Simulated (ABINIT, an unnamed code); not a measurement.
**KI (Cmcm): changed settings of a GW run in ABINIT**

Aim: change inputs of a GW run on KI (Cmcm) and see what moves.

Calculated with ABINIT 10.8.3; LDA and many-body steps on it, plane waves.

Report form: the programs' logs are mostly left out.

## Step 1: The structure

Symmetry: Cmcm, No. 63, orthorhombic system. Conventional cell: a = 5.025 Å, b = 8.510 Å, c = 8.677 Å, α = 90.00°, β = 90.00°, γ = 90.00°. Nearest to K lie 6 I at 3.59 to 3.62 Å. Nearest to I lie 6 K at 3.59 to 3.62 Å. Farther neighbours and most contacts between anions are not listed.

The cell and positions are those that the Materials Project relaxed with its own functionals (PBE, PBE+U or r2SCAN), kept fixed. This is not the form that KI usually takes at ambient conditions. Spin-orbit coupling is left out unless a step names it.

## Step 2: Screening, 3×3×1 mesh, 138 bands, screening to 114.3 eV

This step: ABINIT 10.8.3; RPA screening on LDA, plane waves, norm-conserving pseudopotentials.

The RPA dielectric matrix is built and inverted for each q.

Input file run.abi:

```
acell 3*1.0 Angstrom
rprim 
  2.512660000000 -4.255227000000 0.000000000000
  2.512660000000 4.255227000000 0.000000000000
  0.000000000000 0.000000000000 8.676589000000
ntypat 2
znucl 19 53
natom 4
typat 1 1 2 2
xred 
  0.500000000000 0.500000000000 0.500000000000
  0.500000000000 0.500000000000 0.000000000000
  0.840230000000 0.159770000000 0.250000000000
  0.159770000000 0.840230000000 0.750000000000
pp_dirpath "pseudos"
pseudos "K.upf, I.upf"
ecut 32
ngkpt 3 3 1
nshiftk 1
shiftk 0 0 0
kptopt 1
chksymbreak 0
istwfk *1
occopt 1
irdwfk 1
optdriver 3
nband 138
ecuteps 4.2
inclvkb 2
awtr 1
symchi 1
indata_prefix "in"
outdata_prefix "out"
tmpdata_prefix "tmp"
```

The run is started by

```
$ OMP_NUM_THREADS=1 mpirun -n 4 abinit run.abi > log
```

It took 33 s on 4 MPI ranks of Arm Neoverse V1, shared host; peak memory 1.2 GiB.

This step gave:

```yaml
eps_infinity_with_local_fields_on_this_mesh_along_the_program_s_q_direction: 2.917
the_same_without_local_fields: 3.552
plasma_frequency: 15.42 eV
plane_waves_in_the_screening_matrix: 533
```

Local fields lower ε∞ by 18 %. On a Γ-centred mesh this coarse the value itself is usually too large, while a short band sum pulls it down.

## Step 3: Base

The self-energy is evaluated for the states that the input lists, and the levels follow from it, in one-shot runs by the linearised quasiparticle equation.

This step: G0W0 on LDA, plane waves, norm-conserving pseudopotentials.

Edit run.abi of step 2 so:

```diff
@@ -25,8 +25,15 @@
 irdwfk 1
-optdriver 3
+optdriver 4
 nband 138
+gwcalctyp 0
+ecutsigx 32
+symsigma 1
+nkptgw 1
+kptgw 
+  0.0000000000 0.0000000000 0.0000000000
+bdgw 
+  15 18
 ecuteps 4.2
-inclvkb 2
-awtr 1
-symchi 1
+irdscr 1
+ppmodel 1
 indata_prefix "in"
```

It took 11 s on 4 MPI ranks; peak memory 1.1 GiB.

Numbers from this step:

| Property | Result |
| --- | --- |
| G0W0 gap on the points computed | 5.562 eV |
| starting gap on the mesh | 3.387 eV |
| k of the valence top | 0, 0, 0 |
| k of the conduction bottom | 0, 0, 0 |
| Z at the valence top | 0.805 |
| Z at the conduction bottom | 0.844 |
| least direct G0W0 gap on the computed points | 5.562 eV |

The gap on the mesh goes from 3.39 eV to 5.56 eV, a correction of +2.18 eV.

## Step 4: Smaller part of the screening matrix

Edit run.abi of step 3 so:

```diff
@@ -35,3 +35,3 @@
   15 18
-ecuteps 4.2
+ecuteps 1.1
 irdscr 1
```

The job ended after 3.9 s (4 MPI ranks; peak memory 0.66 GiB).

Numbers from this step:

```
G0W0 gap on the points computed              : 5.357 eV
starting gap on the mesh                     : 3.387 eV
k of the valence top                         : 0, 0, 0
k of the conduction bottom                   : 0, 0, 0
Z at the valence top                         : 0.819
Z at the conduction bottom                   : 0.845
least direct G0W0 gap on the computed points : 5.357 eV
```

## Step 5: Another k mesh than the file's

Edit run.abi of step 4 so:

```diff
@@ -17,3 +17,3 @@
 ecut 32
-ngkpt 3 3 1
+ngkpt 4 4 2
 nshiftk 1
@@ -35,3 +35,3 @@
   15 18
-ecuteps 1.1
+ecuteps 4.2
 irdscr 1
```

Run time: 2.5 s. Hardware: 4 MPI ranks; peak memory 0.06 GiB.

The run stopped with an error after 2.5 s.

The program's words: Cannot continue, basic dimensions/parameters reported in the header do not agree with input file. Check consistency between the content of the WFK external file and the input file.

The fault put into this input: another k mesh than the file's.

## Step 6: The runs together

Times are wall times on 4 MPI ranks of Arm Neoverse V1, shared host, good to a factor of about two. A run's time includes the screening step that it read.

```tsv
run	mesh	bands	screening cutoff (eV)	DFT gap (eV)	gap on the mesh (eV)	direct (eV)	ε∞ used	time
base	3×3×1	138	114.3	3.387	5.562	5.562	2.92	44 s
smaller part of the screening matrix	3×3×1	138	29.9	3.387	5.357	5.357	2.92	37 s
```

## Step 7: Results

| Property | Result |
| --- | --- |
| base | 5.562 eV |
| smaller part of the screening matrix | 5.357 eV |
| known limits | not at the basis limit; no spin-orbit coupling; coarse k mesh |

**Reading.** Smaller part of the screening matrix: −0.205 eV against base (keys changed: ecuteps). Bands and cutoff are finite, so the gap is not at the basis limit. The miss can reach some tenths of an eV and take either sign; the mesh is an error of its own. In the G0W0 runs levels were corrected at 1 k point alone, so a gap called «on the mesh» is the least over those, and an edge elsewhere would be missed. The 3×3×1 mesh is coarse for this cell, which bears on the long-range parts of exchange and screening. The many-body steps are scalar-relativistic: spin-orbit coupling is not in them.

[Paths, hosts, dates, memory and timing lines, banners, echoed tables and standing remarks are left out of the program output.]

[Logs are printed without paths, hosts, clocks, repeated set-up lines and the standing remarks that a program may print on its own settings, such as how far it seeks lower states.]

[Runs of the session that timed out or met a known fault of the program may be left out.]

[Hosts, paths, dates, database ids (printed as entryN), source tags and the programs' standing remarks are cut or masked in the printed files.]

[G0W0 gaps are taken among the corrected bands and points alone; a level outside them can change the order at an edge.]

[Where the unnamed code stands beside ABINIT at settings called matched, ABINIT's density can come from a denser mesh and the files from another edition; pairs whose starting gaps differed by over 0.03 eV were left out, so agreement reads better than it is.]
